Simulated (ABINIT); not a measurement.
Two runs on Be2C (Fm-3m).

The database entry behind the starting cell differs from later determinations by our own check (0.1 to 0.3 % short, probably kX units), so it need not match the best structure at ambient conditions.

The structure is cubic, space group Fm-3m (No. 225). Conventional cell: a = 4.330 Å, b = 4.330 Å, c = 4.330 Å, α = 90.00°, β = 90.00°, γ = 90.00°. Nearest to Be lie 4 C at 1.87 Å. Nearest to C lie 8 Be at 1.87 Å. Farther neighbours are not listed.

```
Be C
1.0
     0.00000    2.16500    2.16500
     2.16500    0.00000    2.16500
     2.16500    2.16500    0.00000
Be C
2 1
Cartesian
  1.0825 1.0825 1.0825
  3.2475 3.2475 3.2475
  0.0000 0.0000 0.0000
```

The cell and positions come from the Crystallography Open Database and are kept as given unless a step says otherwise.

The first (ABINIT, G0W0 on PBE, norm-conserving files, 4×4×4 mesh, 30 bands, screening to 130.6 eV, Godby-Needs plasmon pole) moved the gap on the mesh from 1.17 eV to 1.64 eV.

What gap does the second give (ABINIT, evGW on PBE, norm-conserving files, 4×4×4 mesh, 30 bands, screening to 130.6 eV, Godby-Needs plasmon pole, carried to self-consistency)?

1.88 eV, that is +0.24 eV from the first. Updating W too weakens the screening and widens the gap further.

The 4×4×4 mesh is coarse for this cell, which bears on the long-range parts of exchange and screening.

In the updated screening the q = 0 part is built from Kohn-Sham bands under a rigid shift, the other q from the quasiparticle levels.

Measured cost of this study's runs, whether or not they are used above (ABINIT, PBE, Be2C, 3 atoms, cutoff 38 Ha), all on 4 MPI ranks of Arm Neoverse N1, shared host:

| run | k-mesh | bands | screening cutoff | frequencies | runs | wall time |
| --- | --- | --- | --- | --- | --- | --- |
| SCF | 8×8×8 | – | – | – | 1 | 9.3 s |
| states at fixed density | 4×4×4 | 34 | – | – | 1 | 4.8 s |
| screening | 4×4×4 | 30 | 4.8 Ha | plasmon pole | 1 | 5.1 s |
| G0W0 self-energy | 4×4×4 | 30 | 4.8 Ha | plasmon pole | 1 | 3.3 s |
| screening, one cycle | 4×4×4 | 30 | 4.8 Ha | plasmon pole | 6 | 2.7 to 4.8 s each |
| evGW self-energy, one cycle | 4×4×4 | 30 | 4.8 Ha | plasmon pole | 3 | 13 s each |

Each time is that of one step. Some steps read the files of earlier runs, which need not all be listed here.

[Paths, hosts, dates, memory and timing lines, banners, echoed tables and standing remarks are left out of the program output.]

[Logs are printed without paths, hosts, clocks, repeated set-up lines and the standing remarks that a program may print on its own settings, such as how far it seeks lower states.]

[Runs of the session that timed out or met a known fault of the program may be left out.]

[Hosts, paths, dates, database ids (printed as entryN), source tags and the programs' standing remarks are cut or masked in the printed files.]

[G0W0 gaps are taken among the corrected bands and points alone; a level outside them can change the order at an edge.]

[Where the unnamed code stands beside ABINIT at settings called matched, ABINIT's density can come from a denser mesh and the files from another edition; pairs whose starting gaps differed by over 0.03 eV were left out, so agreement reads better than it is.]
